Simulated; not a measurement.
# SiO2 (P3_121):Mg_Si, thermodynamic levels from a 72-atom cell

Aim: at which Fermi levels does Mg_Si in SiO2 (P3_121) change its charge? The model is a cell of 72 host atoms with 1 Si taken out and 1 Mg put in.

Program: an electronic-structure code. Level of theory: place-levels on r2SCAN runs: charge-transition levels and formation energies with image-charge correction and potential alignment at the atomic sites; PAW set soft_1. Results are calculated unless marked as measured.

## Step 1: The starting structure

The cell holds 72 atoms: 23 Si, 48 O and 1 Mg. Its edges and angles: a = 9.842 Å, b = 9.842 Å, c = 10.833 Å, α = 90.0°, β = 90.0°, γ = 120.0°. It derives from SiO2 (space group P3_121). Nearest the centre at fractional (0.266, 0.266, 0.500): Mg10 at 0.00 Å, O9 at 1.61 Å, O14 at 1.61 Å, O16 at 1.62 Å, O4 at 1.62 Å, Si30 at 3.06 Å, Si38 at 3.06 Å, Si12 at 3.06 Å.

As a file:

```xyz
72
Lattice="9.8422 0.0000 0.0000 -4.9211 8.5236 0.0000 0.0000 0.0000 10.8331" Properties=species:S:1:pos:R:3 pbc="T T T"
Si    1.3066    2.2631    0.0000
Si   -1.1539    1.9987    3.6110
Si    2.3079    0.0000    1.8055
O     0.3072    1.7610    4.2497
O     0.7818    3.6474    0.6387
O    -1.0891    3.1152    2.4442
O     1.3715    1.1466    1.1668
O     3.2424    0.6144    2.9723
O     2.7678    2.5008    4.7778
Mg    1.3066    2.2631    5.4165
Si   -1.1539    1.9987    9.0276
Si    2.3079    0.0000    7.2220
O     0.3072    1.7610    9.6663
O     0.7818    3.6474    6.0552
O    -1.0891    3.1152    7.8608
O     1.3715    1.1466    6.5833
O     3.2424    0.6144    8.3889
O     2.7678    2.5008   10.1944
Si   -1.1539    6.5249    0.0000
Si   -3.6145    6.2605    3.6110
Si   -0.1527    4.2618    1.8055
O    -2.1533    6.0228    4.2497
O    -1.6787    7.9092    0.6387
O    -3.5496    7.3770    2.4442
O    -1.0891    5.4084    1.1668
O     0.7818    4.8762    2.9723
O     0.3072    6.7626    4.7778
Si   -1.1539    6.5249    5.4165
Si   -3.6145    6.2605    9.0276
Si   -0.1527    4.2618    7.2220
O    -2.1533    6.0228    9.6663
O    -1.6787    7.9092    6.0552
O    -3.5496    7.3770    7.8608
O    -1.0891    5.4084    6.5833
O     0.7818    4.8762    8.3889
O     0.3072    6.7626   10.1944
Si    6.2277    2.2631    0.0000
Si    3.7672    1.9987    3.6110
Si    7.2290    0.0000    1.8055
O     5.2283    1.7610    4.2497
O     5.7029    3.6474    0.6387
O     3.8320    3.1152    2.4442
O     6.2926    1.1466    1.1668
O     8.1635    0.6144    2.9723
O     7.6889    2.5008    4.7778
Si    6.2277    2.2631    5.4165
Si    3.7672    1.9987    9.0276
Si    7.2290    0.0000    7.2220
O     5.2283    1.7610    9.6663
O     5.7029    3.6474    6.0552
O     3.8320    3.1152    7.8608
O     6.2926    1.1466    6.5833
O     8.1635    0.6144    8.3889
O     7.6889    2.5008   10.1944
Si    3.7672    6.5249    0.0000
Si    1.3066    6.2605    3.6110
Si    4.7684    4.2618    1.8055
O     2.7678    6.0228    4.2497
O     3.2424    7.9092    0.6387
O     1.3715    7.3770    2.4442
O     3.8320    5.4084    1.1668
O     5.7029    4.8762    2.9723
O     5.2283    6.7626    4.7778
Si    3.7672    6.5249    5.4165
Si    1.3066    6.2605    9.0276
Si    4.7684    4.2618    7.2220
O     2.7678    6.0228    9.6663
O     3.2424    7.9092    6.0552
O     1.3715    7.3770    7.8608
O     3.8320    5.4084    6.5833
O     5.7029    4.8762    8.3889
O     5.2283    6.7626   10.1944
```

Screening for the image-charge correction: ε∞ = (2.49, 2.49, 2.52), ε0 = (4.64, 4.64, 4.86), computed on the host (DFPT, PBEsol, on the r2SCAN cell), and a cell off the functional's own equilibrium shifts the ionic part.

The cell's shortest repeat is 9.8 Å.

## Step 2: Charge states

Levels follow from differences of total energies between charge states, each relaxed by itself.

Random displacements of about 0.05 Å break the site symmetry at the start, so that the relaxation can reach a distorted minimum if there is one. Forces are taken at one point at (¼, ¼, ¼). The cell holds 2 electrons more than the neutral one, with a uniform background that keeps it neutral on the whole.

The sampling was tested on the host first: at the k-points planned (1x1x1 shifted 0.25 0.25 0.25) its energy lies 0.000 eV an atom from the dense-mesh value, under the bound of 0.02 eV set for this test; that bounds the host's error, not the defect's.

One state's input; the others differ in charge, spin, start and seed, and in occupations where the table says so.

The input, qm2.relax/input.yaml:

```yaml
crystal:
  lattice:
    - [4.92110207, 0.0, 0.0]
    - [-2.46055103, 4.2617994, 0.0]
    - [0.0, 0.0, 5.41653476]
  atoms:
    - { symbol: Si, position: [0.53102872, 0.53102872, 0.0] }
    - { symbol: Si, position: [0.0, 0.46897128, 0.66666667] }
    - { symbol: Si, position: [0.46897128, 0.0, 0.33333333] }
    - { symbol: O, position: [0.26903805, 0.413213, 0.78458424] }
    - { symbol: O, position: [0.586787, 0.85582505, 0.11791757] }
    - { symbol: O, position: [0.14417495, 0.73096195, 0.4512509] }
    - { symbol: O, position: [0.413213, 0.26903805, 0.21541576] }
    - { symbol: O, position: [0.73096195, 0.14417495, 0.5487491] }
    - { symbol: O, position: [0.85582505, 0.586787, 0.88208243] }
  supercell: [2, 2, 2]
  defects: [{ substitution: { at: 9, symbol: Mg } }]
total_charge: -2
basis:
  ecutwfc: 500
  xc_grid: 2
hamiltonian:
  xc: r2scan
  pseudopotentials: { kind: paw, paw: { folder: soft_1 } }
kpoints:
  mp_grid: { grid: [1, 1, 1], shift: [0.25, 0.25, 0.25] }
scf:
  occupations: { method: fixed }
  max_iter: 80
output:
  forces: true
  charged_corrections: { epsilon: [2.49, 2.49, 2.52], static_epsilon: [4.64, 4.64, 4.86] }
relax:
  f_tol: 0.02
  max_steps: 80
  random_displacement: { amplitude: 0.05, seed: 7382 }
checkpoint:
  write: "../qm2.relax.run"
  compress: false
  write_wavefunctions: true
  write_every: 100000
```

Launch:

```
> dft run input.yaml --threads 8 --pin off --max-ram 15073MiB --backend cpu --events-out ev --progress --plain --runs-dir out
```

Defect states can disperse in a cell of this size, so the energy is taken again at a 2×2×2 shifted mesh, on the relaxed structure.

The run of this state that the levels use, under r2SCAN:

The input, qm2.point/input.yaml:

```yaml
crystal:
  checkpoint: "../qm2.relax.run"
  host: checkpoint
total_charge: -2
basis:
  ecutwfc: 500
  xc_grid: 2
hamiltonian:
  xc: r2scan
  pseudopotentials: { kind: paw, paw: { folder: soft_1 } }
kpoints:
  mp_grid: { grid: [2, 2, 2], shift: [0.5, 0.5, 0.5] }
scf:
  occupations: { method: fermi_dirac, width: 0.01 }
  max_iter: 80
output:
  forces: true
  eigenvalues: true
  charged_corrections:
    epsilon: [2.49, 2.49, 2.52]
    static_epsilon: [4.64, 4.64, 4.86]
    defect_position: [0.265514, 0.265514, 0.5]
  eigenstates: { localisation: true }
  populations: true
checkpoint:
  read: "../qm2.relax.run"
  write: "../qm2.point.run"
  compress: false
  write_wavefunctions: false
  write_every: 100000
```

Relaxations under r2SCAN at one point at (¼, ¼, ¼); times on 8 threads of Intel Xeon Platinum 8223CL at 3.00GHz (Skylake/Cascade Lake), shared host:

```
charge  moment (μB)  occupations    outcome  steps  largest displacement against the far atoms (Å)     time
    −2            0        fixed  converged      7                                            0.47     56 s
    −1            1        fixed  converged     11                                            0.44  4.2 min
     0            0        fixed  converged      9                                            0.42    2 min
     0            2        fixed  converged      9                                            0.44    4 min
    +1            1        fixed  converged     10                                            0.51  3.6 min
    +1            3        fixed  converged     11                                            0.50  3.5 min
```

Single points under r2SCAN at a 2×2×2 shifted mesh; times on 8 threads of Intel Xeon Platinum 8223CL at 3.00GHz (Skylake/Cascade Lake), shared host:

```
charge  moment (μB)  occupations    outcome     time
    −2            0  fermi-dirac  converged     34 s
    −1            1  fermi-dirac  converged  2.4 min
     0            0  fermi-dirac  converged     45 s
     0            2  fermi-dirac  converged    2 min
    +1            1  fermi-dirac  converged     96 s
    +1            3  fermi-dirac  converged  1.7 min
```

Distances (Å) from Mg10 to the nearest atoms after relaxation with r2SCAN:

```
charge  moment (μB)      1.      2.      3.      4.       5.       6.
    −2            0  O 1.89  O 1.89  O 1.91  O 1.91  Si 3.10  Si 3.10
    −1            1  O 1.88  O 1.88  O 1.91  O 1.91  Si 3.15  Si 3.15
     0            0  O 1.88  O 1.89  O 1.90  O 1.90  Si 3.17  Si 3.18
     0            2  O 1.89  O 1.89  O 1.90  O 1.90  Si 3.20  Si 3.20
    +1            1  O 1.89  O 1.89  O 1.94  O 1.94  Si 3.22  Si 3.22
    +1            3  O 1.89  O 1.89  O 1.93  O 1.93  Si 3.22  Si 3.23
```

## Step 3: place-levels, r2SCAN

A charged cell interacts with its images and the background, and its potential has another zero than the host's. place-levels removes the first by a point-charge model, screened by the static dielectric constant since the ions have relaxed around the charge, and the second by comparing potentials at atoms far from the defect.

The host is a run of the defect-free crystal in the same cutoffs, grids and k-points, so that basis and sampling errors cancel in part in the differences. The host is run in a cell of 9 atoms on a matching mesh. Its band edges are searched through the zone by a band path, so the gap is smaller than, or equal to, that on the mesh. Chemical potentials are energies per atom of Si (diamond) and Mg (hcp), run with the same functional and cutoff.

The input, levels.point.yaml:

```yaml
host:
  run: host.point.run
states: [qm2.point.run, qm1_M1.point.run, q0.point.run, q0_M2.point.run, qp1_M1.point.run, qp1_M3.point.run]
geometry_from:
  qm2.point.run: qm2.relax.run
  qm1_M1.point.run: qm1_M1.relax.run
  q0.point.run: q0.relax.run
  q0_M2.point.run: q0_M2.relax.run
  qp1_M1.point.run: qp1_M1.relax.run
  qp1_M3.point.run: qp1_M3.relax.run
  host.point.run: host.relax.run
chemical_potentials:
  Si:
    energy: -639.06578
    dataset: <sha256 of the dataset>
  Mg:
    energy: -1926.407918
    dataset: "<sha256 of the dataset>"
epsilon: [2.49, 2.49, 2.52]
static_epsilon: [4.64, 4.64, 4.86]
vertical:
  - { from: qm2.point.run, to: qm2.point_neutral.run }
  - { from: qm1_M1.point.run, to: qm1_M1.point_neutral.run }
  - { from: qp1_M1.point.run, to: qp1_M1.point_neutral.run }
  - { from: qp1_M3.point.run, to: qp1_M3.point_neutral.run }
```

Launch:

```
> dft place-levels levels.point.yaml -- --threads 8 --pin off --max-ram 15073MiB
```

Numbers of over 12 decimals in the logs are rounded to 6 here.

The log of the run:

```text
[... repeated set-up lines and file paths are left out, and long positions are rounded to six places ...]
(+1/0) 0.222 eV above the valence edge, 6.380 eV under the conduction edge
(0/-1) 1.153 eV above the valence edge, 5.449 eV under the conduction edge
(-1/-2) 2.344 eV above the valence edge, 4.258 eV under the conduction edge
formation energy of charge +1: +7.197 eV with the Fermi level at the valence edge
formation energy of charge 0: +7.419 eV with the Fermi level at the valence edge
formation energy of charge -1: +8.572 eV with the Fermi level at the valence edge
formation energy of charge -2: +10.916 eV with the Fermi level at the valence edge
vertical -2 to 0: no energy, since no alignment is typed
  the change from vertical[0].from (qm2.point.run) to vertical[0].to (qm2.point_neutral.run): by its potential at epsilon [2.49, 2.49, 2.52] it stands at 0.266 0.266 0.499, with an rms radius of about 3.5 Å (1.7 1.7 2.5 Å across the planes of the cell's [...]
vertical -1 to 0: no energy, since no alignment is typed
  the change from vertical[1].from (qm1_M1.point.run) to vertical[1].to (qm1_M1.point_neutral.run): by its spins about the atoms it stands at 0.238 0.237 0.500, with an rms radius of about 2.7 Å (1.4 1.4 1.7 Å across the planes of the cell's vectors); [...]
vertical +1 to 0: no energy, since no alignment is typed
  the change from vertical[2].from (qp1_M1.point.run) to vertical[2].to (qp1_M1.point_neutral.run): by its potential at epsilon [2.49, 2.49, 2.52] it stands at 0.350 0.346 0.496, with an rms radius of about 2.2 Å (1.1 1.1 1.6 Å across the planes of the cell's [...]
vertical +1 to 0: no energy, since no alignment is typed
  the change from vertical[3].from (qp1_M3.point.run) to vertical[3].to (qp1_M3.point_neutral.run): by its potential at epsilon [2.49, 2.49, 2.52] it stands at 0.344 0.345 0.499, with an rms radius of about 2.2 Å (1.1 1.1 1.6 Å across the planes of the cell's [...]
  edges by r2scan, gap 6.602 eV; the host is sampled to repeats of 19.68 Å
  the defect's cells are sampled to repeats of 19.68 Å, like sampling
  charge +1: -44004.5579 eV with its correction of +0.301 eV, at epsilon [4.64, 4.64, 4.86], aligned at sites: -0.1471 eV, mean over 31 atomic sites at or beyond 4.92 Å from the defect at [0.2655, 0.2655, 0.5000], with -0.003035 for the charge's moments and [...]
  charge 0: +0.000 eV for its dipole among its images, +0.000 omitted
  charge -1: -43999.1626 eV with its correction of +0.430 eV, at epsilon [4.64, 4.64, 4.86], aligned at sites: +0.0182 eV, mean over 31 atomic sites at or beyond 4.92 Å from the defect at [0.2655, 0.2655, 0.5000], with +0.005730 for the charge's moments and [...]
  charge -2: -43994.8086 eV with its correction of +1.625 eV, at epsilon [4.64, 4.64, 4.86], aligned at sites: +0.0837 eV, mean over 31 atomic sites at or beyond 4.92 Å from the defect at [0.2655, 0.2655, 0.5000], with +0.008036 for the charge's moments and [...]
  charge +1: states[4] (qp1_M1.point.run) stands 0.012 eV higher, with a moment of 1.00 μB against 3.00
  charge 0: states[2] (q0.point.run) stands 0.522 eV higher, with a moment of 0.00 μB against 2.00
  states[2] (q0.point.run): levels filled in part (TS 0.007 eV): its energy is of no whole electron's
  of states[5] (qp1_M3.point.run): the far atoms show a dipole or second moment of the defect's charge, for which the correction takes or leaves out 0.059 eV: further moments aren't read, and the relaxed atoms' own pattern can pass for one, so compare a [...]
  of states[3] (q0_M2.point.run): its displacements don't fall off away from the defect: farther atoms stand 0.08 Å off the host's places. [...]
  of states[1] (qm1_M1.point.run): its alignment with the host at atomic sites is doubtful: the mean over the far sites moves by -0.0508 eV from their farther parts to their nearer, more than 0.05 eV. [...]
  of states[0] (qm2.point.run): it parts from the run at its places by a charge that spreads by about 2.5 Å along one vector (1.9 Å or more is wide), by its potential at epsilon [2.49, 2.49, 2.52], taken for that of held ions (one typed too small widens it), [...]
  of states[4] (qp1_M1.point.run): the far atoms show a dipole or second moment of the defect's charge, for which the correction takes or leaves out 0.062 eV: further moments aren't read, and the relaxed atoms' own pattern can pass for one, so compare a [...]
  of states[2] (q0.point.run): its displacements don't fall off away from the defect: farther atoms stand 0.071 Å off the host's places. [...]
  of vertical[0].from (qm2.point.run): its displacements don't fall off away from the defect: farther atoms stand 0.074 Å off the host's places. [...]
  vertical[0].to (qm2.point_neutral.run): levels filled in part (TS 0.022 eV): its energy is of no whole electron's
  of vertical[0].to (qm2.point_neutral.run): its displacements don't fall off away from the defect: farther atoms stand 0.074 Å off the host's places. [...]
  of vertical[1].from (qm1_M1.point.run): its displacements don't fall off away from the defect: farther atoms stand 0.068 Å off the host's places. [...]
  vertical[1].to (qm1_M1.point_neutral.run): levels filled in part (TS 0.014 eV): its energy is of no whole electron's
  of vertical[1].to (qm1_M1.point_neutral.run): its displacements don't fall off away from the defect: farther atoms stand 0.068 Å off the host's places. [...]
  of vertical[2].from (qp1_M1.point.run): its displacements don't fall off away from the defect: farther atoms stand 0.072 Å off the host's places. [...]
  vertical[2].to (qp1_M1.point_neutral.run): levels filled in part (TS 0.011 eV): its energy is of no whole electron's
  of vertical[2].to (qp1_M1.point_neutral.run): its displacements don't fall off away from the defect: farther atoms stand 0.072 Å off the host's places. [...]
  of vertical[3].from (qp1_M3.point.run): its displacements don't fall off away from the defect: farther atoms stand 0.072 Å off the host's places. [...]
  vertical[3].to (qp1_M3.point_neutral.run): levels filled in part (TS 0.011 eV): its energy is of no whole electron's
  of vertical[3].to (qp1_M3.point_neutral.run): its displacements don't fall off away from the defect: farther atoms stand 0.072 Å off the host's places. [...]
```

Wall time 0.74 s (8 threads of Intel Xeon Platinum 8223CL at 3.00GHz (Skylake/Cascade Lake), shared host).

(Part 1 of 2 ends here.)

[Logs are printed without paths, hosts, clocks, repeated set-up lines and the standing remarks that a program may print on its own settings, such as how far it seeks lower states.]

[Hosts, paths, dates, database ids (printed as entryN), source tags and the programs' standing remarks are cut or masked in the printed files.]

[Where a table of states has a column of steps, it counts the stored structures, which are thinned; the runs took as many ionic steps or more.]

[A defect's name tells the site on which it was built; relaxed atoms can leave that site.]

[For some hosts the program warned that the k-mesh of the response run may be too coarse for force constants and the static dielectric constant; such warnings are not shown here.]
